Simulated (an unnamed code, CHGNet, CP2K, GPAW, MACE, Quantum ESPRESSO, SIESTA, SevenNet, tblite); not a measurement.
# Running H11C3IN2 (P2_1/c) (68 atoms) with CP2K, part 3 of 3

How do the settings of CP2K change the result for H11C3IN2 (P2_1/c) (68 atoms)? A plane-wave run serves as the yardstick.

Program: CP2K 2026.2; the method stands at each step. Banners, paths, timers and routine set-up lines are dropped from the logs unmarked, and long logs keep their key lines alone; longer cuts are marked.

So far. Step 6 (PBE, TZVP-UZH, 600/50 Ry, diagonalisation): Against the first run (6.4 %), the force difference from the reference is 3.6 %, with 672 basis functions against 532: the larger basis brings the forces nearer. Step 7 (PBE, SZV-MOLOPT-SR, 600/50 Ry, TRS4 filter 1e-07, SCF …): Against the first run (6.4 %), the force difference from the reference is 67 % (8 SCF steps against 18).

### Step 8. PBE, DZVP-UZH, 300/50 Ry, diagonalisation

Method: Kohn-Sham DFT, PBE, GTH-PBE pseudopotentials, Gaussian and plane waves, DZVP-MOLOPT (UZH set), diagonalisation.

Input file input.inp:

```
&GLOBAL
  PROJECT cell
  RUN_TYPE ENERGY_FORCE
  PRINT_LEVEL LOW
&END GLOBAL
&FORCE_EVAL
  METHOD QS
  STRESS_TENSOR ANALYTICAL
  &DFT
    BASIS_SET_FILE_NAME BASIS_MOLOPT_UZH
    POTENTIAL_FILE_NAME POTENTIAL_UZH
    &MGRID
      CUTOFF 300
      REL_CUTOFF 50
    &END MGRID
    &QS
      EPS_DEFAULT 1.0E-12
    &END QS
    &SCF
      SCF_GUESS ATOMIC
      EPS_SCF 1.0E-06
      MAX_SCF 200
      ADDED_MOS 14
      &DIAGONALIZATION
        ALGORITHM STANDARD
      &END DIAGONALIZATION
      &SMEAR ON
        METHOD FERMI_DIRAC
        ELECTRONIC_TEMPERATURE [K] 580
      &END SMEAR
      &MIXING
        METHOD BROYDEN_MIXING
        ALPHA 0.3
        NBROYDEN 8
      &END MIXING
      &PRINT
        &RESTART OFF
        &END RESTART
      &END PRINT
    &END SCF
    &XC
      &XC_FUNCTIONAL PBE
      &END XC_FUNCTIONAL
    &END XC
    &PRINT
      &MULLIKEN ON
      &END MULLIKEN
      &LOWDIN ON
      &END LOWDIN
      &MO ON
        EIGENVALUES T
        OCCUPATION_NUMBERS T
        MO_INDEX_RANGE 69 92
        &EACH
          QS_SCF 0
        &END EACH
        ADD_LAST NUMERIC
      &END MO
    &END PRINT
  &END DFT
  &SUBSYS
    &CELL
      A 5.01520 0.00000 0.00000
      B 0.00000 10.14700 0.00000
      C -3.40914 0.00000 14.09395
    &END CELL
    &COORD
[... 68 atom lines left out: the same atoms as in the first run ...]
    &END COORD
    &KIND H
      BASIS_SET DZVP-MOLOPT-PBE-GTH-q1
      POTENTIAL GTH-PBE-q1
    &END KIND
    &KIND C
      BASIS_SET DZVP-MOLOPT-PBE-GTH-q4
      POTENTIAL GTH-PBE-q4
    &END KIND
    &KIND I
      BASIS_SET DZVP-MOLOPT-PBE-GTH-q7
      POTENTIAL GTH-PBE-q7
    &END KIND
    &KIND N
      BASIS_SET DZVP-MOLOPT-PBE-GTH-q5
      POTENTIAL GTH-PBE-q5
    &END KIND
  &END SUBSYS
  &PRINT
    &FORCES ON
    &END FORCES
    &STRESS_TENSOR ON
    &END STRESS_TENSOR
  &END PRINT
&END FORCE_EVAL
```

Started as:

```bash
$ OMP_NUM_THREADS=2 cp2k.psmp -i input.inp > output.txt
```

Numbers of over 12 decimals in the logs are rounded to 6 here.

Log:

```text
CP2K| version string:                                       CP2K version 2026.2
 CP2K| Input file name                                                 input.inp
 GLOBAL| Basis set file name                                    BASIS_MOLOPT_UZH
 GLOBAL| Potential file name                                       POTENTIAL_UZH
 GLOBAL| Run type                                                   ENERGY_FORCE
 GLOBAL| Total number of message passing processes                             1
 GLOBAL| Number of threads for this process                                    2
[... lines left out ...]
                        Smear method:                                FERMI_DIRAC
[... lines left out ...]
 Number of electrons:                                                        160
[... lines left out ...]
  Step     Update method    Convergence         Total energy    Change
[... lines left out ...]
  *** SCF run converged in    18 steps ***
[... lines left out ...]
  Fermi energy:                                                 0.121388
  Total energy:                                              -219.928587
  Total energy (extrapolated to T->0):                       -219.928587
[... lines left out ...]
 MO| E(Fermi):            0.121388 a.u.          3.303148 eV
[... lines left out ...]
      67     N        4          4.883752                              0.116248
      68     N        4          4.881078                              0.118922
 # Total charge                            160.000000                 -0.000000
 ENERGY| Total FORCE_EVAL ( QS ) energy [hartree]           -219.928582
 FORCES| Atomic forces [hartree/bohr]
 FORCES|   Atom     x               y               z               |f|
 FORCES|      1  1.15652826E-02  6.08494111E-03 -3.68666492E-02   3.91143464E-02
 FORCES|      2 -1.37165749E-02  1.13766825E-02  4.43612103E-02   4.78068020E-02
 FORCES|      3 -2.25447336E-02 -9.72762056E-03  7.62338516E-02   8.00905222E-02
[...]
FORCES|     67  3.91895856E-02  7.75761278E-03  2.18429781E-02   4.55315261E-02
 FORCES|     68 -6.14145949E-02 -4.64190674E-03 -3.92210280E-02   7.30177294E-02
 FORCES| Sum    -3.09414647E-04 -4.81098907E-04  2.34831912E-03
 FORCES| Total atomic force                                       2.41698082E-03
 STRESS| Analytical stress tensor [bar]
 STRESS|                        x                   y                   z
 STRESS|      x        6.12885359452E+04  -1.70937953901E+03   3.93453791726E+03
 STRESS|      y       -1.70937953901E+03   1.83811488288E+04  -1.96416282093E+02
 STRESS|      z        3.93453791726E+03  -1.96416282093E+02   4.17230017686E+04
 STRESS| 1/3 Trace                                             4.04642288476E+04
```

Numbers from this run, and their distance from the reference:

| Quantity | Value |
| --- | --- |
| r.m.s. force component | 1.439 eV/Å |
| r.m.s. difference of force components | 91.71 meV/Å |
| longest difference of force vectors | 393.7 meV/Å |
| force difference over r.m.s. force | 6.628 % |
| slope of forces against the reference's | 1.039 |
| correlation of force components | 0.9987 |
| gap (highest filled to lowest empty level) | 4.585 eV |
| gap difference | 0.2197 eV |
| pressure | 4.046 GPa |
| pressure difference | 0.2749 GPa |
| energy less the same-level run's | -0.0092 meV/atom |
| r.m.s. force difference from the same-level run | 21.66 meV/Å |

This is a coarse setting, run to see what it loses.

Against the first run (6.4 %), the force difference from the reference is 6.6 %: the change moves forces by 22 meV/Å r.m.s., so most of the difference comes from elsewhere.

### Step 9. Side by side

Differences are against the plane-wave reference, forces as r.m.s. over components; share is that over the reference's r.m.s. force, slope the least-squares factor from reference forces to these. Total energies of different programs have different zeros and aren't compared.

```tsv
run	Δ force, r.m.s. (meV/Å)	share (%)	slope	Δ pressure (GPa)	Δ gap (eV)	cores
reference	-	-	-	-	-	8
CP2K PBE, DZVP-UZH, 600/50 Ry, diagonalisation	88.6	6.40	1.040	0.273	0.220	4
CP2K PBE, SZV-MOLOPT-SR, 600/50 Ry, TRS4 filter 1e-05, SCF 1e-06 (coarse)	929	67.2	1.374	3.78	-	1
CP2K PBE, SZV-MOLOPT-SR, 600/50 Ry, TRS4 filter 1e-03, SCF 1e-04 (coarse)	912	65.9	1.338	4.14	-	1
CP2K PBE, SZV-MOLOPT-SR, 600/50 Ry, diagonalisation (coarse)	930	67.2	1.374	3.78	1.17	1
CP2K PBE, TZVP-UZH, 600/50 Ry, diagonalisation	50.4	3.64	1.019	0.481	0.172	4
CP2K PBE, SZV-MOLOPT-SR, 600/50 Ry, TRS4 filter 1e-07, SCF 1e-07 (coarse)	930	67.2	1.374	3.78	-	1
CP2K PBE, DZVP-UZH, 300/50 Ry, diagonalisation (coarse)	91.7	6.63	1.039	0.275	0.220	2
```

Rows marked coarse were listed beforehand as settings not expected to be converged; some can still land near the reference.

Mean charges by element (e), by run and scheme:

```tsv
run	scheme	H	C	I	N
reference	Löwdin	+0.24	-0.20	-0.66	-0.47
CP2K PBE, DZVP-UZH, 600/50 Ry, diagonalisation	Mulliken	+0.13	-0.15	-0.50	-0.25
CP2K PBE, TZVP-UZH, 600/50 Ry, diagonalisation	Mulliken	+0.14	-0.03	-0.71	-0.36
```

The reference's Löwdin charges lack the electrons that the projection spills, 0.027 e an atom on average.

Within one program, basis, potentials and functional, energies share a zero. Each run against its twin at the usual cutoff or grid and solver:

```tsv
run	twin	Δ energy (meV/atom)	Δ force, r.m.s. (meV/Å)
CP2K PBE, SZV-MOLOPT-SR, 600/50 Ry, TRS4 filter 1e-05, SCF 1e-06	SZV-MOLOPT-SR, 600/50 Ry, diagonalisation	-0.0152	2.00
CP2K PBE, SZV-MOLOPT-SR, 600/50 Ry, TRS4 filter 1e-03, SCF 1e-04	SZV-MOLOPT-SR, 600/50 Ry, diagonalisation	20.8	158
CP2K PBE, SZV-MOLOPT-SR, 600/50 Ry, TRS4 filter 1e-07, SCF 1e-07	SZV-MOLOPT-SR, 600/50 Ry, diagonalisation	-0.0067	0.972
CP2K PBE, DZVP-UZH, 300/50 Ry, diagonalisation	DZVP-UZH, 600/50 Ry, diagonalisation	-0.0092	21.7
```

A second geometry, displaced anew (every atom was moved at random, 0.04 Å r.m.s. a Cartesian component (hydrogen 0.6 of that)), gives an energy difference that all programs can be tested on. The reference puts it at 14.11 meV/atom.

```tsv
run	energy less the first geometry's (meV/atom)	error (meV/atom)	force share at the second geometry (%)
CP2K PBE, DZVP-UZH, 600/50 Ry, diagonalisation	14.27	0.156	5.53
CP2K PBE, SZV-MOLOPT-SR, 600/50 Ry, TRS4 filter 1e-05, SCF 1e-06	22.89	8.78	63.9
CP2K PBE, SZV-MOLOPT-SR, 600/50 Ry, TRS4 filter 1e-03, SCF 1e-04	32.16	18.0	62.4
CP2K PBE, SZV-MOLOPT-SR, 600/50 Ry, diagonalisation	22.89	8.78	64.0
CP2K PBE, TZVP-UZH, 600/50 Ry, diagonalisation	14.37	0.257	3.35
CP2K PBE, SZV-MOLOPT-SR, 600/50 Ry, TRS4 filter 1e-07, SCF 1e-07	22.89	8.78	63.9
CP2K PBE, DZVP-UZH, 300/50 Ry, diagonalisation	14.24	0.124	5.60
```

Further runs of this program without a result: CP2K GFN1-xTB, diagonalisation (not converged).

### Step 10. What came out

| Item | Value |
| --- | --- |
| nearest in forces | CP2K PBE, TZVP-UZH, 600/50 Ry, diagonalisation, 3.6 % |

The PBE runs in local orbitals, coarse settings apart, differ by 3.6 % (CP2K PBE, TZVP-UZH, 600/50 Ry, diagonalisation) to 6.4 % (CP2K PBE, DZVP-UZH, 600/50 Ry, diagonalisation); basis, grid and potentials can all enter. Runs with settings chosen to be coarse differ by 6.6 % (CP2K PBE, DZVP-UZH, 300/50 Ry, diagonalisation) to 67 % (CP2K PBE, SZV-MOLOPT-SR, 600/50 Ry, diagonalisation), their programs' other errors included. At the same functional, gaps differ from the reference's 4.37 eV by between +0.17 and +1.17 eV. A likely cause of the wide gaps: compact atomic orbitals describe empty levels worse than filled ones. These are spacings on the run's k-points, which needn't hold the band edges. In pressure, CP2K PBE, SZV-MOLOPT-SR, 600/50 Ry, TRS4 filter 1e-03, SCF 1e-04 misses by +4.1 GPa, at the same functional. Charges hang on scheme and program or settings: among these rows the mean for N runs from -0.47 to -0.25 e. With TRS4, tightening the sparsity filter from 1e-03 to 1e-07, and the SCF threshold with it, takes the force difference from the cubic solver from 158 to 0.97 meV/Å. The energy difference between the two geometries, 14.1 meV/atom in the reference, is met best by CP2K PBE, DZVP-UZH, 300/50 Ry, diagonalisation (coarse) (+0.124) and worst by CP2K PBE, SZV-MOLOPT-SR, 600/50 Ry, TRS4 filter 1e-03, SCF 1e-04 (coarse) (+18). With short bonds to hydrogen, sets of potentials differ among themselves by several per cent in forces even at converged cutoffs, so the reference isn't exact here either. The potentials hold different valence shells: 200 electrons in the reference, 160 in CP2K with TZVP-UZH; this bears on differences. The cell is under 6 Å thick along one periodic direction, so every atom has periodic images of itself close by, which move with it. The reference's stress is far from hydrostatic: its diagonal is 5.7, 1.5, 4.0 GPa, compression counted positive. The reference's PBE has no dispersion term, which matters for the binding between molecules or layers. The published positions, changed by the recipe (random displacements or longer bonds to H), lie far from the minimum at this level of theory. The reference's pressure of 3.8 GPa belongs to a cell and atoms that aren't relaxed at this level. The electronic-structure runs sample only Γ, in a cell whose shortest periodic width is 5 Å. Spin–orbit coupling is left out, which matters for the levels of the heavy elements.

[Also dropped from logs without a mark: logging warnings of Python, and SIESTA's first energy breakdown and zero terms.]

[Logs are printed without paths, hosts, clocks, repeated set-up lines and the standing remarks that a program may print on its own settings, such as how far it seeks lower states.]

[Hosts, paths, dates, database ids (printed as entryN), source tags and the programs' standing remarks are cut or masked in the printed files.]

[This study's Quantum ESPRESSO runs used version 7.5.]
